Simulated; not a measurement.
# K_i (8-fold void) (+1) in a 54-atom cell of KBr (Fm-3m), part 2 of 2

One charge state (+1) of a self-interstitial in KBr (Fm-3m), run in a cell of 54 host atoms with 1 K put in.

Plane-wave PAW DFT, PBEsol; relaxation and single points of a defect supercell at fixed charge in a uniform background.

So far: Starting point; Geometry, PBEsol.

### 3. Single point on the relaxed structure

Level of this step: plane-wave PAW DFT, PBEsol; single point of a charged defect supercell on the structure relaxed with PBEsol; PAW set soft_1.

The relaxed structure is kept and the sampling changed to a 2×2×2 shifted mesh. This run also reports how far each state near the gap is spread.

The sampling is now a 2×2×2 shifted mesh.

qp1.point/input.yaml

```yaml
crystal:
  checkpoint: "../qp1.relax.run"
  host: checkpoint
total_charge: 1
basis:
  ecutwfc: 420
  xc_grid: 2
hamiltonian:
  xc: pbesol
  pseudopotentials: { kind: paw, paw: { folder: soft_1 }, xc_functional: pbe }
kpoints:
  mp_grid: { grid: [2, 2, 2], shift: [0.5, 0.5, 0.5] }
scf:
  occupations: { method: fermi_dirac, width: 0.01 }
  max_iter: 80
output:
  forces: true
  eigenvalues: true
  charged_corrections:
    epsilon: 2.62
    static_epsilon: 5.31
    defect_position: [0.083333, 0.75, 0.75]
  eigenstates: { localisation: true }
  populations: true
  band_densities: [{ bands: [v1, v1] }, { bands: [c1, c1] }]
  write_density: true
  write_potential: true
  volumetric_format: npy
checkpoint:
  read: "../qp1.relax.run"
  write: "../qp1.point.run"
  compress: false
  write_wavefunctions: false
  write_every: 100000
```

The run is started by

```sh
> dft run input.yaml --threads 8 --pin off --max-ram 15073MiB --backend cpu --events-out ev --progress --plain --runs-dir out
```

Numbers of over 12 decimals in the logs are rounded to 6 here.

The program printed:

```text
[...]
crystal.checkpoint: the structure is that of <dir>, a `relax` run, at its step 5: its result, under pbesol at a charge of 1 e; 55 atoms read, 0 with a starting moment; crystal.structure_sha256 for this input is
[...]
Crystal: 55 atoms, lattice volume = 1896.768 Å³
Basis set: ecut = 420 eV, 37117 PW (Γ), exchange–correlation on 192×192×192 points (8 copies of the dense FFT grid, shifted against one another)
Bands: 275, of which v1, the nominal top of the filled ones, is band 220 counted from 1 (219 counted from 0)
Symmetry: 1 space group operations
[...]
k-points: 4 of 8 (time reversal used)
[...]
SCF iter   1: F=—  HF=-116431.911056 eV  |F-HF|=—  |Δ(HF+E_count)|=         —  Δρ=8.48e-5  dr2=2.66e-4  ethr=2.92e-8  ⟨swp⟩=12.8  Hψ=11429  notcnv=0  defer=34
eigensolver tolerance schedule calibrated: the retry pair's looser diagonalisation under-reported the residual by θ = 0.52 (0.10/decade); [...]
[...]
SCF iter   2: F=—  HF=-116431.910997 eV  |F-HF|=—  |Δ(HF+E_count)|=   5.96e-5  Δρ=3.65e-5  dr2=4.57e-5  ethr=2.92e-8  ⟨swp⟩=3.0  Hψ=1713  notcnv=0  defer=25
[...]
SCF iter   4: F=-116431.910517 eV  HF=-116431.910517 eV  |F-HF|=1.35e-7  |Δ(HF+E_count)|=   5.18e-6  Δρ=1.58e-6  dr2=7.38e-8  ethr=2.14e-11  ⟨swp⟩=21.2  Hψ=9824  notcnv=0
SCF 1 converged in 4 iterations: F = -116431.910517 eV  dr2 = 7.38e-8
[...]
SCF converged after 4 iterations
Free energy (F): -116431.910517 eV
[...]
Internal energy: -116431.910517 eV  (E = F + TS)
E sigma→0 (E₀):  -116431.910517 eV
Fermi energy:    3.547333 eV
[...]
--- Forces (eV/Å), atoms counted from 1 ---
  atom   1  K     -0.00206865     0.00052353     0.00081869
  atom   2  Br     0.00002911    -0.00051393    -0.00012156
  [... 2 atoms left out ...]
  atom   5  K     -0.00865960     0.00899994    -0.00827675
  [... 6 atoms left out ...]
  atom  12  Br     0.00161988    -0.00153953     0.00241761
  atom  13  K     -0.00825971    -0.00822425     0.00838933
  [... 2 atoms left out ...]
  atom  16  Br     0.00093382     0.00231486    -0.00148127
  atom  17  K      0.00918328     0.00899331     0.00943604
  atom  18  Br    -0.00160210    -0.00090451    -0.00285656
  [... 16 atoms left out ...]
  atom  35  K      0.00735058    -0.00899022    -0.01060659
  [... 6 atoms left out ...]
  atom  42  Br     0.00519916    -0.00062853     0.00082254
  [... 11 atoms left out ...]
  atom  54  Br    -0.00236410     0.00132566     0.00214007
  atom  55  K      0.00258378     0.00113314     0.00077482
  max |Σ_I F_I| component: 1.73e-6 eV/Å
--- Charged-cell corrections in eV (Makov–Payne, q = +1.000 e, ε = 2.620 of the electrons, 5.310 with the ions) ---
[...]
E_corr1          = +0.641193  (monopole, q²α_M/2εL)
  F Makov-Payne    = n/a  (the rows are of the electrons' constant alone; dft place-levels tells what screens the charge)
[...]
--- Band table (eV) ---
[...]
[... further k-points left out ...]
--- Löwdin populations: 55 sites ---
  site symbol       q [e]
     0      K      8.2796
     1     Br      7.6580
  [... 2 atoms left out ...]
     4      K      8.2627
  [... 6 atoms left out ...]
    11     Br      7.6516
    12      K      8.2627
  [... 2 atoms left out ...]
    15     Br      7.6516
    16      K      8.2624
    17     Br      7.6516
  [... 16 atoms left out ...]
    34      K      8.2626
  [... 6 atoms left out ...]
    41     Br      7.6553
  [... 11 atoms left out ...]
    53     Br      7.6516
    54      K      8.2445
  spilling = 0.003577 (of n_electrons = 440.000000)
--- Band densities, each state counted as filled ---
  window                                       electrons  max residual (eV)  cut levels
  bands: [v1, v1]                               2.000000            8.7e-10           1
  bands: [c1, c1]                               2.000000             3.2e-4           0
```

The job ended after 93 s (8 threads of Intel Xeon Platinum 8259CL at 2.50GHz (Skylake/Cascade Lake), shared host; peak memory 8.5 GiB; 12 min of CPU time).

Under PBEsol at a 2×2×2 shifted mesh the largest force component on this structure is 0.01 eV/Å.

States next to the filling edge at the first k-point, on the run's own zero (eigenstates.tsv). The participation number counts the atoms that a state is spread over, of 55; bands count from 0.

```
spin  band  energy (eV)  occupation  participation  largest share on  share
both   214        1.133        2.00           15.9              Br32   0.11
both   215        1.153        2.00           17.7               Br2   0.14
both   216        1.153        2.00           17.7              Br32   0.14
both   217        1.210        2.00           19.3              Br24   0.09
both   218        1.288        2.00           21.7              Br36   0.08
both   219        1.288        2.00           21.7              Br32   0.08
both   220        5.799        0.00           52.0               K35   0.03
both   221        6.862        0.00           46.1               K17   0.04
both   222        7.169        0.00           35.9               K55   0.08
both   223        7.170        0.00           36.0               K55   0.08
both   224        7.239        0.00           43.3              Br18   0.06
```

Under PBEsol at the first k-point of a 2×2×2 shifted mesh, the highest filled state is spread over 22 of 55 atoms, and the lowest empty one, 4.51 eV above it, is spread over 52 of 55 atoms.

Löwdin populations of the atoms near the centre, and their excess over far atoms of the same element, which can also hold differences between inequivalent host sites (the log counts sites from 0):

```
atom  distance from the centre (Å)  electrons  excess
 K55                          0.01      8.244  -0.035
Br54                          2.94      7.652  -0.006
Br18                          2.94      7.652  -0.006
Br16                          2.95      7.652  -0.006
Br12                          2.96      7.652  -0.006
  K5                          3.27      8.263  -0.017
 K13                          3.28      8.263  -0.017
 K17                          3.29      8.262  -0.017
```

Smooth density of the highest filled band in the ac plane at fractional y = 0.750, through the centre, with atoms of K within 0.45 Å of it.

Ten even steps from '0' (0.00 × 1e-2 Å⁻³) to '9' (2.18 × 1e-2 Å⁻³), each cell a mean:
```
000000000000000000100000000000000000000
000000000000000001333100000000000000000
000000000000000001367631000000000000000
000000000000000000136873100000000000000
000000000000000000002454200000000000000
000000000000000000000111100000000000000
000000000000000000000000000000000000000
000000000000000000000000000000000000000
000000000000000000000000000000000000000
000000000000000000000000000000000000000
000000000000000000011110000000001100000
000000000000000000001211000000000011000
000000000000000000000011000000000001000
000000000000000000000000000000000000000
000000000000000000000000000000000000000
000000000000000000000000000000000000000
000011100000000000110000000000000000000
000123431000000001344210000000001100000
000014786310000001379852000000001211000
000001368631000000037984100000000111000
000000013431000000001343100000000000000
000000000111000000000011000000000000000
000000000000000000000000000000000000000
000000000000000000000000000000000000000
```
Columns run along a (13.9 Å), rows up along c (13.9 Å). Atoms in or near the plane, at fractional coordinates: K at (0.08, 0.75).

Smooth density of the lowest empty band in the ac plane at fractional y = 0.750, through the centre, with atoms of K within 0.45 Å of it.

Values in units of 1e-3 Å⁻³, 13 rows by 16 columns, each cell a mean:
```
2.8 1.9 0.9 1.1 0.8 0.4 0.6 0.4 0.5 0.5 0.4 1.1 1.0 1.0 2.0 2.5
3.6 2.2 0.5 0.7 0.9 1.4 1.0 0.3 0.6 0.4 1.0 1.4 0.8 0.7 0.7 2.5
1.3 2.5 0.8 0.7 0.8 1.8 1.8 1.0 0.4 0.3 0.9 1.7 1.9 1.0 0.6 1.0
2.3 4.8 1.5 3.2 2.6 2.2 2.0 1.6 1.1 0.5 0.8 1.5 2.0 2.3 2.3 3.2
3.8 1.9 0.9 3.1 3.1 1.3 1.2 1.0 0.9 0.6 0.3 0.9 1.1 1.2 1.4 2.0
2.3 1.8 0.4 0.7 2.0 1.8 0.9 0.3 0.4 0.5 0.7 0.8 0.4 0.4 0.4 1.0
2.0 2.1 0.8 0.6 0.7 2.0 1.8 0.8 0.4 0.3 0.9 1.3 1.0 0.5 0.4 0.8
1.6 2.0 1.8 1.2 1.0 1.6 1.8 1.5 0.9 0.6 0.9 1.3 1.4 1.1 0.6 0.8
0.9 1.2 1.3 1.2 0.6 0.8 1.1 1.0 1.0 0.5 0.4 0.9 1.1 1.1 0.8 0.4
0.5 0.5 0.3 0.4 0.5 0.4 0.5 0.3 0.3 0.4 0.4 0.6 0.5 0.4 0.5 0.5
1.2 0.9 0.4 0.5 0.3 0.8 0.8 0.3 0.6 0.3 0.7 1.2 0.7 0.5 0.4 0.7
1.7 1.7 1.1 0.5 0.4 0.8 1.1 0.9 0.4 0.3 0.8 1.5 1.6 1.0 0.4 0.8
1.9 2.1 1.8 1.3 0.5 0.7 1.0 1.0 0.9 0.5 0.7 1.5 1.9 2.1 1.4 0.9
```
Columns run along a (13.9 Å), rows up along c (13.9 Å). Atoms in or near the plane, at fractional coordinates: K at (0.08, 0.75).

Electrostatic potential energy in the ac plane at fractional y = 0.750, through the centre, with atoms of K within 0.45 Å of it. With pseudopotentials it is smooth inside the atoms' cores, unlike the true potential.

Values in eV, 13 rows by 16 columns, each cell a mean:
```
 3.6  6.2  6.1  5.5  1.4 -0.7  5.1  6.4  6.0  3.0 -1.3  4.0  6.2  6.0  5.2  2.4
 2.8  4.6  2.5 -0.3  5.3  5.1  5.8  4.2 -1.8  4.4  5.4  5.4  5.2 -0.8  3.2  4.6
-3.9 -3.4  2.0  3.4  5.7  7.2  7.2  7.1  3.6  4.4  7.2  7.2  7.1  5.1  4.1  3.8
-1.3 -4.7 -3.5  3.8  5.1  5.8  6.9  7.2  6.2  4.3  5.1  6.8  7.1  6.4  5.2  4.3
 3.4  2.0  1.4  4.0  3.0  1.1  4.6  6.7  6.2  1.7 -2.4  4.2  6.8  6.3  3.3  1.2
 4.0  5.8  3.4  3.4  5.4  3.1  3.8  4.4  2.2  5.0  3.2  4.2  5.5  2.0  3.9  3.1
 6.4  6.8  4.7 -0.1  5.3  6.7  6.4  6.1  1.3  3.7  7.0  6.9  6.9  2.6  2.1  6.3
 6.9  7.3  7.1  5.7  5.5  6.8  7.2  7.2  6.3  5.4  6.4  7.3  7.4  6.9  5.5  5.9
 3.7  6.9  7.2  5.2  0.7  2.2  6.4  7.3  6.1  1.6 -0.1  5.4  7.3  6.8  3.6 -1.0
 1.7  5.7  4.5  5.0  3.1  0.4  4.9  5.3  4.3  4.4  0.2  3.5  5.8  4.2  5.1  1.3
 6.0  6.6  2.4 -1.6  5.6  6.1  6.3  5.1 -2.3  3.5  6.4  6.1  6.2  0.6  1.8  6.3
 7.0  7.3  7.1  5.3  6.0  7.2  7.3  7.3  5.8  5.4  7.1  7.3  7.2  6.1  4.6  5.9
 5.1  7.0  7.1  5.3  2.1  4.0  6.8  7.3  5.9  2.7  3.2  6.4  7.2  6.3  3.2  1.5
```
Columns run along a (13.9 Å; values clipped at the 3rd and 97th percentile), rows up along c (13.9 Å). Atoms in or near the plane, at fractional coordinates: K at (0.08, 0.75).

From the caveats of place-levels on the PBEsol run of this state at a 2×2×2 shifted mesh, each cut to its opening words:

- charge +1: it parts from the run at its places by a charge that spreads by about 3.5 Å along one vector (2 Å or more is wide), by its potential at epsilon 2.62, taken for [...]
- charge +1: its displacements don't fall off away from the defect: farther atoms stand 0.038 Å off the host's places

### 4. What came out

```yaml
charge: +1
total_moment: none, the run has no spin polarisation
energy_gained_in_the_first_finished_relaxation_of_this_state_as_set_up: 1.09 eV, from the start as set up
largest_displacement_from_the_places_given_at_the_start: 0.45 Å
neighbours_of_k55: Br 2.95, Br 2.95, Br 2.95, Br 2.95, K 3.28, K 3.28, K 3.28, K 3.28 Å
highest_filled_state_at_the_first_k_point: spread over 22 of 55 atoms
lowest_empty_state_at_the_first_k_point: 4.51 eV above it, spread over 52 of 55 atoms
```

At charge +1 the cell relaxes by 1.09 eV from its start (a figure that depends in part on that start) in its first finished relaxation; after the last one (PBEsol) atoms stand up to 0.45 Å from the places given at the start; at the first k-point the highest filled state is spread over 22 of 55 atoms and the lowest empty one lies 4.51 eV above it. place-levels (PBEsol) holds charge +1 at 0 μB, and puts (+1/0) at 4.38 eV (with band filling) above the valence top, with a gap of 4.34 eV. The energy fell by 1.091 eV from the randomly displaced start; against the sites as typed, K17 ends farthest off, by 0.45 Å, once the mean shift is taken out. Against a neutral run at the same places, place-levels reads the difference in charge as wide (3.54 Å where it is widest against the cell, wide from 1.96 Å); the carrier so read can be that of either run. Keep in mind: PBEsol makes the gap too small and tends to spread out bound carriers.

[Logs are printed without paths, hosts, clocks, repeated set-up lines and the standing remarks that a program may print on its own settings, such as how far it seeks lower states.]

[Hosts, paths, dates, database ids (printed as entryN), source tags and the programs' standing remarks are cut or masked in the printed files.]

[A defect's name tells the site on which it was built; relaxed atoms can leave that site.]

[For some hosts the program warned that the k-mesh of the response run may be too coarse for force constants and the static dielectric constant; such warnings are not shown here.]
